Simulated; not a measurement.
# Be3N2 (P6_3/mmc): V_Be (site 1), q = +1, part 2 of 2

One charge state (+1) of a vacancy in Be3N2 (P6_3/mmc), run in a cell of 120 host atoms with 1 Be taken out.

Plane-wave PAW DFT, PBEsol and r2SCAN; relaxation and single points of a defect supercell at fixed charge in a uniform background.

So far: The starting structure; Geometry, PBEsol.

## Step 3: Single point

Level of this step: plane-wave PAW DFT, PBEsol; single point of a charged defect supercell on the structure relaxed with PBEsol.

Defect states can disperse in a cell of this size, so the energy is taken again at a 2×2×2 shifted mesh, on the relaxed structure. This run also reports how far each state near the gap is spread, and the spin density at the nuclei.

The sampling is now a 2×2×2 shifted mesh.

The input, qp1_M1.point/input.yaml:

```yaml
crystal:
  checkpoint: "../qp1_M1.relax.run"
  host: checkpoint
total_charge: 1
basis:
  ecutwfc: 420
  xc_grid: 2
hamiltonian:
  xc: pbesol
kpoints:
  mp_grid: { grid: [2, 2, 2], shift: [0.5, 0.5, 0.5] }
magnetization:
  spin_polarized: true
  initial_magnetization: 1
  spin_locking: { lock_magnetization: hard }
scf:
  occupations: { method: fermi_dirac, width: 0.01 }
  max_iter: 60
output:
  forces: true
  eigenvalues: true
  charged_corrections:
    epsilon: [4.54, 4.54, 5.47]
    static_epsilon: [11.71, 11.71, 32.82]
    defect_position: [0.5, 0.666667, 0.578247]
  eigenstates: { localisation: true }
  populations: true
  efg: {}
checkpoint:
  read: "../qp1_M1.relax.run"
  write: "../qp1_M1.point.run"
  compress: false
  write_wavefunctions: false
  write_every: 100000
```

Started as:

```console
$ dft run input.yaml --threads 4 --pin off --max-ram 7536MiB --backend cpu --events-out ev --progress --plain --runs-dir out
```

Numbers of over 12 decimals in the logs are rounded to 6 here.

Log:

```text
[...]
crystal.checkpoint: the structure is that of <dir>, a `relax` run, at its step 13: its result, under pbesol at a charge of 1 e; 119 atoms read, 0 with a starting moment; crystal.structure_sha256 for this input is
[...]
Crystal: 119 atoms, lattice volume = 812.349 Å³
Basis set: ecut = 420 eV, 15933 PW (Γ), exchange–correlation on 144×144×144 points (8 copies of the dense FFT grid, shifted against one another)
Bands: 310, of which v1, the nominal top of the filled ones, is band 191 counted from 1 (190 counted from 0)
Symmetry: 1 space group operations
[...]
k-points: 4 of 8 (time reversal used)
[...]
Starting moments: Σ|m| = 1 μB on 119 of 119 sites; this step starts from the density that it was given
[...]
SCF iter   1: F=—  HF=-24718.995220 eV  |F-HF|=—  |Δ(HF+E_count)|=         —  Δρ=1.99e-3 (↑1.99e-3 ↓1.87e-3)  dr2=7.53e-2  dr2_m=9.12e-3  M=1.000 μB ∫|m|=1.142 μB  β_m=0.30  ethr=1.97e-5  ⟨swp⟩=12.1  Hψ=25715  notcnv=0  defer=76
[...]
spin=Collinear: Kerker preconditioning applied to the charge; magnetization (m = ρ↑ − ρ↓) channel mixes plain (no charge-response kernel on spin).
SCF iter   2: F=—  HF=-24718.990025 eV  |F-HF|=—  |Δ(HF+E_count)|=   5.20e-3  Δρ=1.46e-3 (↑1.46e-3 ↓1.01e-3)  dr2=1.85e-2  dr2_m=4.33e-3  M=1.000 μB ∫|m|=1.157 μB  β_m=0.46  ethr=1.97e-5  ⟨swp⟩=2.0  Hψ=2866  notcnv=0  defer=72
[...]
SCF iter  13: F=-24718.987711 eV  HF=-24718.987711 eV  |F-HF|=2.87e-9  |Δ(HF+E_count)|=  9.53e-10  Δρ=2.95e-7 (↑2.95e-7 ↓2.09e-7)  dr2=3.37e-9  dr2_m=6.17e-11  M=1.000 μB ∫|m|=1.170 μB  ethr=4.72e-12  ⟨swp⟩=2.0  Hψ=3834  notcnv=0
SCF 1 converged in 13 iterations: F = -24718.987711 eV  dr2 = 3.37e-9
[...]
SCF converged after 13 iterations
Stability checked in part: among states of this total moment the steps that led to this state did not find it unstable. No probe was made; neither looks for a lower state of another moment (fixed_total_moment; see scf.lower_state_search)
Magnetization: 1.0000 μB (191.0000 up, 190.0000 down)
Absolute magnetization: 1.1717 μB (∫|ρ↑−ρ↓|, with the PAW one-centre terms)
[...]
Per-site moments (μB) at R_I (Å): [(0.000218132, 0.689150), (0.000218994, 0.689095), (0.000119854, 0.689278), [... 116 left out ...]
Free energy (F): -24718.987711 eV
[...]
Internal energy: -24718.981854 eV  (E = F + TS)
E sigma→0 (E₀):  -24718.984783 eV
Entropy (-TS):   -0.005857 eV (-0.049 meV/atom)
Fermi energy:    7.601604 (↑ 7.625849, ↓ 7.522057) eV
[...]
--- Forces (eV/Å), atoms counted from 1 ---
  atom   1  Be     0.00042571     0.01690626    -0.00298381
  atom   2  Be     0.00027761     0.01615445    -0.00383233
  [... 39 atoms left out ...]
  atom  42  Be     0.00034562     0.05984213     0.03585515
  [... 5 atoms left out ...]
  atom  48  Be     0.11416646     0.09272788     0.05637187
  [... 5 atoms left out ...]
  atom  54  N      0.01225847    -0.02815215    -0.02209425
  [... 44 atoms left out ...]
  atom  99  Be     0.02281945     0.04275072    -0.00132299
  atom 100  Be    -0.02271729     0.04339224     0.00032661
  [... 4 atoms left out ...]
  atom 105  Be    -0.11123984     0.09371009     0.06165814
  atom 106  Be    -0.00087167    -0.00056747     0.13060994
  [... 4 atoms left out ...]
  atom 111  N     -0.01228335    -0.03014400    -0.02503735
  atom 112  N     -0.00166616    -0.00051315    -0.03527066
  [... 4 atoms left out ...]
  atom 117  N     -0.00244394     0.05690877    -0.10697039
  [... 2 atoms left out ...]
  max |Σ_I F_I| component: 1.17e-5 eV/Å
--- PAW observables at the nuclei: V_zz in 10²¹ V/m², potentials from the cell's mean, atoms counted from 1 ---
  [... 82 lines on atoms farther from the defect left out ...]
  atom  42  Be V_zz =    +0.378896   η = 0.5760   by run symmetry: allowed
            electrostatic potential = -243.582217 V   contact ρ = 235.609771 e/Å³   contact ρ_s (e/Å³): all electrons -0.001415, valence -0.000867
  [... 10 lines on atoms farther from the defect left out ...]
  atom  48  Be V_zz =    +0.482656   η = 0.4665   by run symmetry: allowed
[...]
atom  54  N  V_zz =    -1.233563   η = 0.6463   by run symmetry: allowed
[...]
atom  99  Be V_zz =    +0.415476   η = 0.4720   by run symmetry: allowed
[...]
atom 100  Be V_zz =    +0.416236   η = 0.4768   by run symmetry: allowed
[...]
atom 105  Be V_zz =    +0.474647   η = 0.4785   by run symmetry: allowed
[...]
atom 106  Be V_zz =    +0.275807   η = 0.4884   by run symmetry: allowed
[...]
atom 111  N  V_zz =    -1.242586   η = 0.6497   by run symmetry: allowed
[...]
atom 112  N  V_zz =    -1.401133   η = 0.6181   by run symmetry: allowed
[...]
atom 117  N  V_zz =    +3.652671   η = 0.8279   by run symmetry: allowed
[...]
F Makov-Payne    = n/a  (the rows are of the electrons' constant alone; dft place-levels tells what screens the charge)
[...]
--- Band table (eV; the first three rows and the last of 8) ---
[...]
[... further k-points left out ...]
--- Löwdin populations: 119 sites ---
  site symbol       q [e]    m [muB]
     0     Be      0.5196    -0.0000
     1     Be      0.5196    -0.0000
  [... 39 atoms left out ...]
    41     Be      0.5206    -0.0002
  [... 5 atoms left out ...]
    47     Be      0.5067    -0.0037
  [... 5 atoms left out ...]
    53      N      6.7698     0.0121
  [... 44 atoms left out ...]
    98     Be      0.5203    -0.0002
    99     Be      0.5202    -0.0002
  [... 4 atoms left out ...]
   104     Be      0.5066    -0.0037
   105     Be      0.5078    -0.0031
  [... 4 atoms left out ...]
   110      N      6.7700     0.0121
   111      N      6.7683     0.0188
  [... 4 atoms left out ...]
   116      N      6.5926     0.3626
  [... 2 atoms left out ...]
  spilling = 0.048205 (of n_electrons = 381.000000)
```

Elapsed: 5.5 min, on 4 threads of Arm Neoverse V1, shared host; peak memory 5.1 GiB.

In the SCF lines HF is the Harris–Foulkes energy and dr2 the Hartree energy of the density residual, in eV; the loop may stop once dr2 is under the threshold and the program's other checks hold. Hψ counts applications of the Hamiltonian.

Under PBEsol at a 2×2×2 shifted mesh the largest force component on this structure is 0.21 eV/Å, so it isn't at rest in these settings.

From eigenstates.tsv, first k-point; energies on the run's zero. The participation number counts the atoms that a state is spread over, of 119; bands count from 0.

| spin | band | energy (eV) | occupation | participation | largest share on | share |
| --- | --- | --- | --- | --- | --- | --- |
| down | 184 | 7.098 | 1.00 | 51.3 | N87 | 0.05 |
| down | 185 | 7.098 | 1.00 | 63.1 | N50 | 0.03 |
| down | 186 | 7.159 | 1.00 | 45.3 | N117 | 0.08 |
| down | 187 | 7.264 | 1.00 | 56.0 | N114 | 0.04 |
| down | 188 | 7.321 | 1.00 | 41.0 | N117 | 0.09 |
| down | 189 | 7.373 | 1.00 | 42.0 | N117 | 0.09 |
| down | 190 | 7.590 | 0.00 | 11.1 | N117 | 0.27 |
| down | 191 | 7.712 | 0.00 | 38.9 | N117 | 0.10 |
| down | 192 | 12.199 | 0.00 | 105.8 | Be99 | 0.02 |
| down | 193 | 12.295 | 0.00 | 85.5 | Be46 | 0.03 |
| down | 194 | 12.317 | 0.00 | 75.9 | Be16 | 0.03 |
| up | 185 | 7.075 | 1.00 | 62.8 | N50 | 0.03 |
| up | 186 | 7.107 | 1.00 | 57.5 | N117 | 0.05 |
| up | 187 | 7.237 | 1.00 | 54.3 | N114 | 0.04 |
| up | 188 | 7.285 | 1.00 | 50.0 | N117 | 0.07 |
| up | 189 | 7.304 | 1.00 | 46.1 | N117 | 0.07 |
| up | 190 | 7.366 | 1.00 | 34.8 | N117 | 0.11 |
| up | 191 | 7.636 | 0.26 | 58.5 | N117 | 0.05 |
| up | 192 | 12.196 | 0.00 | 105.9 | Be99 | 0.02 |
| up | 193 | 12.291 | 0.00 | 85.8 | Be46 | 0.03 |
| up | 194 | 12.313 | 0.00 | 75.9 | Be16 | 0.03 |
| up | 195 | 12.822 | 0.00 | 87.1 | Be17 | 0.03 |

Löwdin populations of the atoms near the centre, and their excess over far atoms of the same element, which can also hold differences between inequivalent host sites (the log counts sites from 0):

| atom | distance from the centre (Å) | electrons | excess |
| --- | --- | --- | --- |
| N117 | 1.79 | 6.593 | -0.210 |
| N112 | 1.86 | 6.768 | -0.034 |
| N111 | 1.86 | 6.770 | -0.033 |
| N54 | 1.86 | 6.770 | -0.033 |
| Be106 | 1.94 | 0.508 | -0.010 |
| Be105 | 1.99 | 0.507 | -0.012 |
| Be48 | 2.00 | 0.507 | -0.012 |
| Be100 | 2.04 | 0.520 | 0.002 |

The largest moments in the atoms' spheres: N117 0.21, N30 0.05, N59 0.05, N119 0.04, N89 0.04, N118 0.03 μB.

Isotropic hyperfine couplings from the contact spin densities (Fermi contact term with core polarisation, no dipolar part), the largest:

| atom | isotope | distance from the centre (Å) | contact spin density (e/Å³) | A (MHz) |
| --- | --- | --- | --- | --- |
| N117 | 14N | 1.79 | 0.0882 | 4.2 |
| Be96 | 9Be | 3.40 | -0.0229 | 2.1 |
| N30 | 14N | 3.24 | 0.0426 | 2.0 |
| N59 | 14N | 3.25 | 0.0421 | 2.0 |
| N119 | 14N | 3.25 | 0.0384 | 1.8 |
| N89 | 14N | 3.25 | 0.0384 | 1.8 |
| Be105 | 9Be | 1.99 | -0.0164 | 1.5 |
| Be48 | 9Be | 2.00 | -0.0162 | 1.5 |
| N118 | 14N | 3.27 | 0.0250 | 1.2 |
| N60 | 14N | 3.27 | 0.0247 | 1.2 |

## Step 4: Single point on the relaxed structure, r2SCAN

r2SCAN on the same structure is run to see how far the result rests on the functional, though not on the errors that semilocal functionals share; the sampling changes too, to one point at (¼, ¼, ¼), so differences hold both changes.

The sampling is now one point at (¼, ¼, ¼).

The input, qp1_M1.r2scan/input.yaml:

```yaml
crystal:
  checkpoint: "../qp1_M1.relax.run"
  host: checkpoint
total_charge: 1
basis:
  ecutwfc: 500
  xc_grid: 2
hamiltonian:
  xc: r2scan
kpoints:
  mp_grid: { grid: [1, 1, 1], shift: [0.25, 0.25, 0.25] }
magnetization:
  spin_polarized: true
  initial_magnetization: 1
  spin_locking: { lock_magnetization: hard }
scf:
  occupations: { method: fermi_dirac, width: 0.01 }
  max_iter: 60
output:
  forces: true
  eigenvalues: true
  charged_corrections:
    epsilon: [4.54, 4.54, 5.47]
    static_epsilon: [11.71, 11.71, 32.82]
    defect_position: [0.5, 0.666667, 0.578247]
checkpoint:
  write: "../qp1_M1.r2scan.run"
  compress: false
  write_wavefunctions: false
  write_every: 100000
```

Log:

```text
[...]
Warning: This run holds its total moment fixed (magnetization.spin_locking.lock_magnetization: hard) and mixes its density by anderson or broyden (scf.mixing.algorithm, typed or taken by auto). [...]
[...]
Crystal: 119 atoms, lattice volume = 812.349 Å³
Basis set: ecut = 500 eV, 20549 PW (Γ), exchange–correlation on 144×144×144 points (8 copies of the dense FFT grid, shifted against one another)
Bands: 310, of which v1, the nominal top of the filled ones, is band 191 counted from 1 (190 counted from 0)
Symmetry: 1 space group operations
[...]
k-points: 1
[...]
Starting moments: Σ|m| = 1 μB on 1 of 119 sites
[...]
--- Forces (eV/Å), atoms counted from 1 ---
  atom   1  Be    -0.00752574    -0.01246098     0.00327763
  atom   2  Be     0.00796505    -0.01355802     0.00244992
  [... 39 atoms left out ...]
  atom  42  Be    -0.00001190    -0.03847022     0.01349108
  [... 5 atoms left out ...]
  atom  48  Be    -0.21397032     0.03216479     0.02564635
  [... 5 atoms left out ...]
  atom  54  N     -0.00399545    -0.00804573    -0.02678885
  [... 44 atoms left out ...]
  atom  99  Be    -0.02863209     0.00078924     0.02127016
  atom 100  Be     0.02891498     0.00145001     0.02298045
  [... 4 atoms left out ...]
  atom 105  Be     0.21726121     0.03347576     0.03054939
  atom 106  Be    -0.00022874     0.29580648    -0.14536379
  [... 4 atoms left out ...]
  atom 111  N      0.00380535    -0.00991414    -0.03006351
  atom 112  N     -0.00194460    -0.00152655     0.00227217
  [... 4 atoms left out ...]
  atom 117  N     -0.00341875    -0.25936735     0.11164270
  [... 2 atoms left out ...]
  max |Σ_I F_I| component: 6.46e-3 eV/Å
[...]
--- Band table (eV) ---
[...]
[key lines of the parts left out:]
SCF converged after 15 iterations
Magnetization: 1.0000 μB (191.0000 up, 190.0000 down)
Free energy (F): -25242.501036 eV
Fermi energy:    7.349115 (↑ 7.326843, ↓ 7.379069) eV
```

It took 1.8 min on 4 threads; peak memory 3.5 GiB; 7.2 min of CPU time.

Under r2SCAN at one point at (¼, ¼, ¼) the largest force component on this structure is 0.30 eV/Å, so it isn't at rest in these settings. Filled and empty levels lie 0.29 eV apart, against 0.24 eV under PBEsol at the same k-points.

The largest moments in the atoms' spheres: N117 0.31, N30 0.07, N59 0.07, N119 0.04, N89 0.04, N118 0.03 μB.

From the caveats of place-levels on the PBEsol run of this state at a 2×2×2 shifted mesh, each cut to its opening words:

- charge +1 (1 μB): it parts from the run at its places by a charge that spreads by about 3.3 Å along one vector (1.7 Å or more is wide), by its potential at epsilon [4.54, 4.54, [...]
- charge +1 (1 μB): a band-filling correction moves a carrier to the host's band edge, which changes its energy by -0.223 eV
- charge +1 (1 μB): the host's ions (past the first shell or, of a walk that freed a part, those that it held) aren't shown at rest: they stand up to 0.498 Å off their sites, 3.66 [...]
- charge +1 (1 μB): its sublattices stand up to 0.0358 Å off the host's, which by the two runs' forces adds about +0.02 eV to its energy against the host's, and moves the band [...]
- charge +1 (1 μB): its displacements don't fall off away from the defect: farther atoms stand 0.041 Å off the host's places
- charge +1 (1 μB): its moments are held at its close (magnetization.spin_locking), by a field of 0.019 eV a Bohr magneton, and its energy and levels are of the state that this [...]

## Step 5: Outcome

| Property | Result |
| --- | --- |
| charge | +1 |
| total moment | 1.00 μB, locked in the input |
| energy gained in the first finished relaxation of this state as set up | 3.91 eV, from the randomly displaced start |
| largest displacement from the ideal sites (PBEsol) | 0.50 Å |
| atoms nearest to the centre (PBEsol) | N 1.79, N 1.86, N 1.86, N 1.86, Be 1.94, Be 1.99, Be 2.00, Be 2.04, Be 2.05, Be 2.05 Å |
| states at the filling edge | filled in part |
| largest moment in an atom's sphere | 0.21 μB on N117 |
| largest moment in an atom's sphere | 0.31 μB on N117 |

In words: At charge +1 the cell relaxes by 3.91 eV from its start (a figure that depends in part on that start) in its first finished relaxation; after the last one (PBEsol) atoms stand up to 0.50 Å from the ideal sites. place-levels (PBEsol) holds charge +1 at 1 μB (lowest) and 3 μB (0.18 eV over the lowest), and puts (+1/0) at -0.01 eV (with band filling) (no change of the lowest state) above the valence top, with a gap of 3.25 eV. The energy fell by 3.910 eV from the randomly displaced start; against the sites as typed, Be106 ends farthest off, by 0.50 Å, once the mean shift is taken out. Under PBEsol at a 2×2×2 shifted mesh the largest force component on this structure is 0.21 eV/Å, so it isn't at rest in these settings. Against a neutral run at the same places, place-levels reads the difference in charge as wide (3.31 Å where it is widest against the cell, wide from 1.68 Å); the carrier so read can be that of either run. Under PBEsol at a 2×2×2 shifted mesh, some levels at the filling edge are filled in part, under a smearing of 0.01 eV. Under PBEsol at a 2×2×2 shifted mesh, the place-levels run that reads this state adds a band-filling term of -0.22 eV, which it does where it finds carriers beyond a band edge of the host. Under r2SCAN at one point at (¼, ¼, ¼), the place-levels run that reads this state adds a band-filling term of -0.22 eV, which it does where it finds carriers beyond a band edge of the host. Keep in mind: PBEsol makes the gap too small and tends to spread out bound carriers; force components of up to 0.21 eV/Å remain in a run at the final settings.

[Logs are printed without paths, hosts, clocks, repeated set-up lines and the standing remarks that a program may print on its own settings, such as how far it seeks lower states.]

[Hosts, paths, dates, database ids (printed as entryN), source tags and the programs' standing remarks are cut or masked in the printed files.]

[A defect's name tells the site on which it was built; relaxed atoms can leave that site.]

[For some hosts the program warned that the k-mesh of the response run may be too coarse for force constants and the static dielectric constant; such warnings are not shown here.]
